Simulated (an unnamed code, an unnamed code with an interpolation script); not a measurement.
## Settings in Wannier-interpolated G0W0: MgH2 (Pbcn)

Wanted: errors and cost of interpolated bands of MgH2 (Pbcn) under coarser or faulty settings.

Calculated with the unnamed code; maximally localised Wannier functions, LDA, plane waves, PAW.

This is a report of a sequence of runs, with most program output left out.

### 1. Set-up

The structure is orthorhombic, space group Pbcn (No. 60). The conventional cell has a = 4.479 Å, b = 5.393 Å, c = 4.896 Å, α = 90.00°, β = 90.00°, γ = 90.00°. Mg has 6 H at 1.90 to 1.99 Å nearest. H has 3 Mg at 1.90 to 1.99 Å nearest. Farther neighbours are not listed.

The cell and positions are those that the Materials Project relaxed with its own functionals (PBE, PBE+U or r2SCAN), kept fixed. The default PAW set here is soft_2. Its files were made with PBE.

### 2. Wannier model on 8×8×8

Input file input.yaml:

```yaml
crystal:
  lattice:
    - [4.47907187, 0.0, 0.0]
    - [0.0, 5.39262234, 0.0]
    - [0.0, 0.0, 4.89550378]
  atoms:
    - { symbol: Mg, position: [0.5, 0.83152757, 0.75] }
    - { symbol: Mg, position: [0.0, 0.66847243, 0.25] }
    - { symbol: Mg, position: [0.5, 0.16847243, 0.25] }
    - { symbol: Mg, position: [0.0, 0.33152757, 0.75] }
    - { symbol: H, position: [0.72769253, 0.89106872, 0.41981232] }
    - { symbol: H, position: [0.22769253, 0.60893128, 0.58018768] }
    - { symbol: H, position: [0.77230747, 0.60893128, 0.91981232] }
    - { symbol: H, position: [0.27230747, 0.89106872, 0.08018768] }
    - { symbol: H, position: [0.72769253, 0.10893128, 0.91981232] }
    - { symbol: H, position: [0.22769253, 0.39106872, 0.08018768] }
    - { symbol: H, position: [0.77230747, 0.39106872, 0.41981232] }
    - { symbol: H, position: [0.27230747, 0.10893128, 0.58018768] }
kpoints:
  mp_grid: { grid: [4, 4, 4] }
hamiltonian:
  xc: lda
scf:
  occupations: { method: fixed }
  n_extra_bands: 62
output:
  wannier:
    kmesh: [8, 8, 8]
    projections: [{ species: H, l: s, shell: 1 }, { species: Mg, l: s, shell: 3 }]
    minimise: true
    write_hr: true
    seedname: w
    conv_tol: 1.0e-06
    max_iter: 20000
    stability_check: false
    disentanglement:
      window: [-4.91, 14.37]
      frozen_window: [-4.91, 6.11]
      conv_tol: 1.0e-08
```

Launch:

```
> dft run input.yaml --threads 16 --pin off --max-ram 64512MiB --backend cuda --events-out ev --progress --plain --runs-dir out --devices 1 --max-vram 78GiB
```

Wall time 69 s (1 × NVIDIA GB200 (shared by 2 runs) with 16 threads of Arm Neoverse V2, shared host); peak memory 1.4 GiB.

The run stopped after its SCF cycle had converged; no result of it is taken.

### 3. Wannier model on 8×8×8

Localised functions give a small Hamiltonian that interpolates between mesh points at no cost.

input.yaml: that of step 2 with these lines changed.

```diff
@@ -36,3 +36,3 @@
     disentanglement:
-      window: [-4.91, 14.37]
+      window: [-4.91, 18.51]
       frozen_window: [-4.91, 6.11]
```

It took 11 s on 1 × NVIDIA GB200 (shared by 2 runs) with 16 threads; peak memory 1.5 GiB.

This step gave:

```yaml
gauge_invariant_spread: 23.63 Å²
diagonal_spread: 0.01497 Å²
off_diagonal_spread: 0.8240 Å²
total_spread: 24.47 Å²
least_projectability: 0.05505
localisation_steps: 95
disentanglement_steps: 2135
r_m_s_interpolation_error: 0.005441 eV
r_m_s_error_near_the_gap: 0.007322 eV
```

Near the gap the model misses directly solved bands by 7.3 meV r.m.s. and by 110 meV at most in the window tested. This tests the starting bands, not the corrections carried with them.

Frozen up to 3.88 eV; above it the model need not follow the bands. Electronic bands along the path, in eV, zero at the valence-band top:

```tsv
point	band 21	band 22	band 23	band 24	band 25	band 26	band 27	band 28
Γ	-1.96	-0.97	-0.25	0.00	3.41	4.82	7.70	9.87
halfway	-1.95	-1.08	-0.51	-0.46	3.45	5.98	7.22	7.95
X	-1.60	-1.60	-1.16	-1.16	3.56	3.56	8.01	8.01
halfway	-1.45	-1.45	-0.57	-0.57	4.11	4.11	8.10	8.10
S	-1.15	-1.15	-0.68	-0.68	4.74	4.74	8.22	8.22
halfway	-1.49	-1.49	-0.55	-0.55	5.59	5.59	7.37	7.37
Y	-1.13	-1.13	-0.56	-0.56	4.80	4.80	8.04	8.04
halfway	-1.05	-0.82	-0.80	-0.36	3.68	5.15	7.37	9.33
Γ	-1.96	-0.97	-0.25	0.00	3.41	4.82	7.70	9.87
halfway	-1.70	-0.60	-0.48	-0.24	3.79	6.13	8.09	8.14
Z	-1.02	-1.02	-0.75	-0.75	5.31	5.31	8.02	8.02
halfway	-1.67	-1.67	-0.75	-0.75	5.54	5.54	7.01	7.01
U	-1.17	-1.17	-1.17	-1.17	5.52	5.52	5.52	5.52
halfway	-1.78	-1.78	-1.78	-1.78	6.82	6.82	6.82	6.82
R	-2.50	-2.50	-2.50	-2.50	7.62	7.62	7.62	7.62
halfway	-1.35	-1.35	-1.30	-1.30	6.32	6.32	8.28	8.28
T	-0.42	-0.42	-0.42	-0.42	6.80	6.80	6.80	6.80
halfway	-0.84	-0.84	-0.27	-0.27	5.80	5.80	7.71	7.71
Z	-1.02	-1.02	-0.75	-0.75	5.31	5.31	8.02	8.02
jump to X	-1.60	-1.60	-1.16	-1.16	3.56	3.56	8.01	8.01
halfway	-1.45	-1.45	-1.10	-1.10	5.01	5.01	7.30	7.30
U	-1.17	-1.17	-1.17	-1.17	5.52	5.52	5.52	5.52
jump to Y	-1.13	-1.13	-0.56	-0.56	4.80	4.80	8.04	8.04
halfway	-0.92	-0.92	-0.13	-0.13	5.44	5.44	7.79	7.79
T	-0.42	-0.42	-0.42	-0.42	6.80	6.80	6.80	6.80
jump to S	-1.15	-1.15	-0.68	-0.68	4.74	4.74	8.22	8.22
```

The same for Kohn-Sham, solved directly:

```tsv
point	band 21	band 22	band 23	band 24	band 25	band 26	band 27	band 28
Γ	-1.96	-0.97	-0.25	0.00	3.41	4.20	5.58	6.22
X	-1.60	-1.60	-1.16	-1.16	3.56	3.56	5.36	5.36
S	-1.15	-1.15	-0.68	-0.68	4.67	4.67	4.80	4.80
Y	-1.13	-1.13	-0.56	-0.56	4.35	4.35	5.07	5.07
Γ	-1.96	-0.97	-0.25	0.00	3.41	4.20	5.58	6.22
Z	-1.02	-1.02	-0.75	-0.75	4.58	4.58	4.93	4.93
U	-1.17	-1.17	-1.17	-1.17	3.96	3.96	3.96	3.96
R	-2.50	-2.50	-2.50	-2.50	6.79	6.79	6.79	6.79
T	-0.42	-0.42	-0.42	-0.42	5.69	5.69	5.69	5.69
Z	-1.02	-1.02	-0.75	-0.75	4.58	4.58	4.93	4.93
X	-1.60	-1.60	-1.16	-1.16	3.56	3.56	5.36	5.36
U	-1.17	-1.17	-1.17	-1.17	3.96	3.96	3.96	3.96
Y	-1.13	-1.13	-0.56	-0.56	4.35	4.35	5.07	5.07
T	-0.42	-0.42	-0.42	-0.42	5.69	5.69	5.69	5.69
```

### 4. Wannier model on 4×4×4

input.yaml: that of step 3 with these lines changed.

```diff
@@ -27,3 +27,3 @@
   wannier:
-    kmesh: [8, 8, 8]
+    kmesh: [4, 4, 4]
     projections: [{ species: H, l: s, shell: 1 }, { species: Mg, l: s, shell: 3 }]
```

Wall time 2.4 s (1 × NVIDIA GB200 (shared by 2 runs) with 16 threads); peak memory 1.1 GiB; 3.3 s of CPU time.

Numbers from this step:

```yaml
gauge_invariant_spread: 19.48 Å²
diagonal_spread: 0.01218 Å²
off_diagonal_spread: 0.5999 Å²
total_spread: 20.09 Å²
least_projectability: 0.05168
localisation_steps: 35
disentanglement_steps: 439
r_m_s_interpolation_error: 0.02024 eV
r_m_s_error_near_the_gap: 0.02793 eV
```

Near the gap the model misses directly solved bands by 27.9 meV r.m.s. and by 348 meV at most in the window tested. This tests the starting bands, not the corrections carried with them.

Frozen up to 3.88 eV; above it the model need not follow the bands. Electronic bands along the path, in eV, zero at the valence-band top; v1 is the highest filled band, c1 the lowest empty one:

```tsv
point	v4	v3	v2	v1	c1	c2	c3	c4
Γ	-1.96	-0.97	-0.25	0.00	3.41	4.76	7.76	9.83
halfway	-1.95	-1.08	-0.51	-0.46	3.45	5.87	7.65	8.55
X	-1.60	-1.60	-1.16	-1.16	3.56	3.56	8.52	8.52
halfway	-1.45	-1.45	-0.57	-0.57	4.29	4.29	8.53	8.53
S	-1.15	-1.15	-0.68	-0.68	4.78	4.78	8.58	8.58
halfway	-1.49	-1.49	-0.55	-0.55	5.54	5.54	7.55	7.55
Y	-1.13	-1.13	-0.56	-0.56	4.81	4.81	7.91	7.91
halfway	-1.05	-0.82	-0.80	-0.36	3.68	5.04	7.26	9.28
Γ	-1.96	-0.97	-0.25	0.00	3.41	4.76	7.76	9.83
halfway	-1.70	-0.60	-0.48	-0.24	3.79	6.24	8.14	8.21
Z	-1.02	-1.02	-0.75	-0.75	5.20	5.20	8.09	8.09
halfway	-1.67	-1.67	-0.75	-0.75	6.15	6.15	8.28	8.28
U	-1.17	-1.17	-1.17	-1.17	7.52	7.52	7.52	7.52
halfway	-1.78	-1.78	-1.78	-1.78	7.84	7.84	7.84	7.84
R	-2.50	-2.50	-2.50	-2.50	8.11	8.11	8.11	8.11
halfway	-1.35	-1.35	-1.30	-1.30	6.47	6.47	8.45	8.45
T	-0.42	-0.42	-0.42	-0.42	6.86	6.86	6.86	6.86
halfway	-0.84	-0.84	-0.27	-0.27	5.80	5.80	7.78	7.78
Z	-1.02	-1.02	-0.75	-0.75	5.20	5.20	8.09	8.09
jump to X	-1.60	-1.60	-1.16	-1.16	3.56	3.56	8.52	8.52
halfway	-1.45	-1.45	-1.10	-1.10	5.75	5.75	8.36	8.36
U	-1.17	-1.17	-1.17	-1.17	7.52	7.52	7.52	7.52
jump to Y	-1.13	-1.13	-0.56	-0.56	4.81	4.81	7.91	7.91
halfway	-0.92	-0.92	-0.13	-0.13	5.50	5.50	7.86	7.86
T	-0.42	-0.42	-0.42	-0.42	6.86	6.86	6.86	6.86
jump to S	-1.15	-1.15	-0.68	-0.68	4.78	4.78	8.58	8.58
```

The same for Kohn-Sham, solved directly:

```tsv
point	v4	v3	v2	v1	c1	c2	c3	c4
Γ	-1.96	-0.97	-0.25	0.00	3.41	4.20	5.58	6.22
X	-1.60	-1.60	-1.16	-1.16	3.56	3.56	5.36	5.36
S	-1.15	-1.15	-0.68	-0.68	4.67	4.67	4.80	4.80
Y	-1.13	-1.13	-0.56	-0.56	4.35	4.35	5.07	5.07
Γ	-1.96	-0.97	-0.25	0.00	3.41	4.20	5.58	6.22
Z	-1.02	-1.02	-0.75	-0.75	4.58	4.58	4.93	4.93
U	-1.17	-1.17	-1.17	-1.17	3.96	3.96	3.96	3.96
R	-2.50	-2.50	-2.50	-2.50	6.79	6.79	6.79	6.79
T	-0.42	-0.42	-0.42	-0.42	5.69	5.69	5.69	5.69
Z	-1.02	-1.02	-0.75	-0.75	4.58	4.58	4.93	4.93
X	-1.60	-1.60	-1.16	-1.16	3.56	3.56	5.36	5.36
U	-1.17	-1.17	-1.17	-1.17	3.96	3.96	3.96	3.96
Y	-1.13	-1.13	-0.56	-0.56	4.35	4.35	5.07	5.07
T	-0.42	-0.42	-0.42	-0.42	5.69	5.69	5.69	5.69
```

### 5. A faulty Wannier input

input.yaml: that of step 4 with these lines changed.

```diff
@@ -33,3 +33,3 @@
     conv_tol: 1.0e-06
-    max_iter: 20000
+    max_iter: 3
     stability_check: false
```

The job ended after 0.08 s (16 threads; peak memory 0.035 GiB).

The program refused the input before any cycle.

The program's message: “Error: invalid value for `output.wannier.max_iter`: must be ≥ 5; got 3”

The fault put into this input: too few iterations.

### 6. G0W0: 4×4×4 mesh, 876 empty bands, screening to 220 eV

Now the one-shot GW correction: screening in the RPA, then the self-energy of the levels asked for.

This step: G0W0 on LDA, plane waves, PAW.

input.yaml, the sections that differ from step 5:

```yaml
scf:
  occupations: { method: fixed }
gw:
  n_empty_bands: 876
  ecut_chi: 220.0
  qp_bands: [v8, c2]
  screening: { model: contour_deformation }
# crystal, kpoints, hamiltonian: as in step 5
# output: removed
```

Run time: 65 s. Hardware: 1 × NVIDIA GB200 (shared by 2 runs) with 16 threads; peak memory 3.5 GiB.

The G0W0 gap on the mesh is 5.573 eV.

### 7. G0W0: 2×2×2 mesh, 876 empty bands, screening to 220 eV

input.yaml: that of step 6 with these lines changed.

```diff
@@ -19,3 +19,3 @@
 kpoints:
-  mp_grid: { grid: [4, 4, 4] }
+  mp_grid: { grid: [2, 2, 2] }
 hamiltonian:
```

It took 5.4 s on 1 × NVIDIA GB200 (shared by 2 runs) with 16 threads; peak memory 2 GiB.

The G0W0 gap on the mesh is 5.530 eV.

### 8. G0W0: 8×8×8 mesh, 309 empty bands, screening to 110 eV

input.yaml: that of step 7 with these lines changed.

```diff
@@ -19,3 +19,3 @@
 kpoints:
-  mp_grid: { grid: [2, 2, 2] }
+  mp_grid: { grid: [8, 8, 8] }
 hamiltonian:
@@ -25,4 +25,4 @@
 gw:
-  n_empty_bands: 876
-  ecut_chi: 220.0
+  n_empty_bands: 309
+  ecut_chi: 110
   qp_bands: [v8, c2]
```

Elapsed: 6.6 min, on 1 × NVIDIA GB200 (shared by 2 runs) with 16 threads; peak memory 3.7 GiB.

The G0W0 gap on the mesh is 5.371 eV.

### 9. G0W0: 4×4×4 mesh, 407 empty bands, screening to 132 eV

input.yaml: that of step 8 with these lines changed.

```diff
@@ -19,3 +19,3 @@
 kpoints:
-  mp_grid: { grid: [8, 8, 8] }
+  mp_grid: { grid: [4, 4, 4] }
 hamiltonian:
@@ -25,4 +25,4 @@
 gw:
-  n_empty_bands: 309
-  ecut_chi: 110
+  n_empty_bands: 407
+  ecut_chi: 132
   qp_bands: [v8, c2]
```

The job ended after 12 s (1 × NVIDIA GB200 (shared by 2 runs) with 16 threads; peak memory 2.1 GiB).

The G0W0 gap on the mesh is 5.491 eV.

### 10. G0W0: 4×4×4 mesh, 876 empty bands, screening to 220 eV, plasmon pole

input.yaml: that of step 9 with these lines changed.

```diff
@@ -25,5 +25,5 @@
 gw:
-  n_empty_bands: 407
-  ecut_chi: 132
+  n_empty_bands: 876
+  ecut_chi: 220.0
   qp_bands: [v8, c2]
-  screening: { model: contour_deformation }
+  screening: { model: godby_needs }
```

Run time: 79 s. Hardware: 1 × NVIDIA GB200 (shared by 2 runs) with 16 threads; peak memory 9.9 GiB; 9 min of CPU time.

The G0W0 gap on the mesh is 5.573 eV.

### 11. Interpolated results

Times are wall times on 1 × NVIDIA GB200 (shared by 2 runs) with 16 threads of Arm Neoverse V2, shared host, good to a factor of about two.

```tsv
GW mesh	empty bands	cutoff (eV)	frequency	gap on mesh (eV)	gap over zone (eV)	direct gap (eV)	valence width (eV)	GW time
4×4×4	876	220	contour deformation	5.573	5.458	5.573	6.623	65 s
2×2×2	876	220	contour deformation	5.530	5.390	5.544	6.594	5.4 s
8×8×8	309	110	contour deformation	5.371	5.356	5.447	6.702	6.6 min
4×4×4	407	132	contour deformation	5.491	5.376	5.491	6.688	12 s
4×4×4	876	220	plasmon pole	5.573	5.458	5.573	6.932	79 s
```

### 12. What came out

| Property | Result |
| --- | --- |
| 4×4×4 mesh, 876 empty bands, screening to 220 eV | 5.46 eV |
| 2×2×2 mesh, 876 empty bands, screening to 220 eV | 5.39 eV |
| 8×8×8 mesh, 309 empty bands, screening to 110 eV | 5.36 eV |
| 4×4×4 mesh, 407 empty bands, screening to 132 eV | 5.38 eV |
| 4×4×4 mesh, 876 empty bands, screening to 220 eV, plasmon pole | 5.46 eV |

The largest change, −0.10 eV in the gap over the zone, comes with 8×8×8 mesh, 309 empty bands, screening to 110 eV. The first run is a reference, not a converged one, and where a row moves several settings no single cause can be named. Rows on another GW mesh add that mesh's corrections to the bands of the one model. With 2×2×2 mesh, 876 empty bands, screening to 220 eV the gap over the zone moves by −0.07 eV and that on the mesh by −0.04 eV. With 8×8×8 mesh, 309 empty bands, screening to 110 eV the gap over the zone moves by −0.10 eV and that on the mesh by −0.20 eV. With 4×4×4 mesh, 407 empty bands, screening to 132 eV the gap over the zone moves by −0.08 eV and that on the mesh by −0.08 eV. With 4×4×4 mesh, 876 empty bands, screening to 220 eV, plasmon pole the gap over the zone moves by +0.00 eV and that on the mesh by +0.0003 eV. Gaps over the zone and on the mesh differ where an edge lies off the mesh, or where a GW run starts from another density: the starting gap over the zone is 3.277 eV, on the GW meshes it is 3.413 eV, 3.399 eV and 3.280 eV.

[Paths, hosts, dates, memory and timing lines, banners, echoed tables and standing remarks are left out of the program output.]

[Logs are printed without paths, hosts, clocks, repeated set-up lines and the standing remarks that a program may print on its own settings, such as how far it seeks lower states.]

[Runs of the session that timed out or met a known fault of the program may be left out.]

[Hosts, paths, dates, database ids (printed as entryN), source tags and the programs' standing remarks are cut or masked in the printed files.]
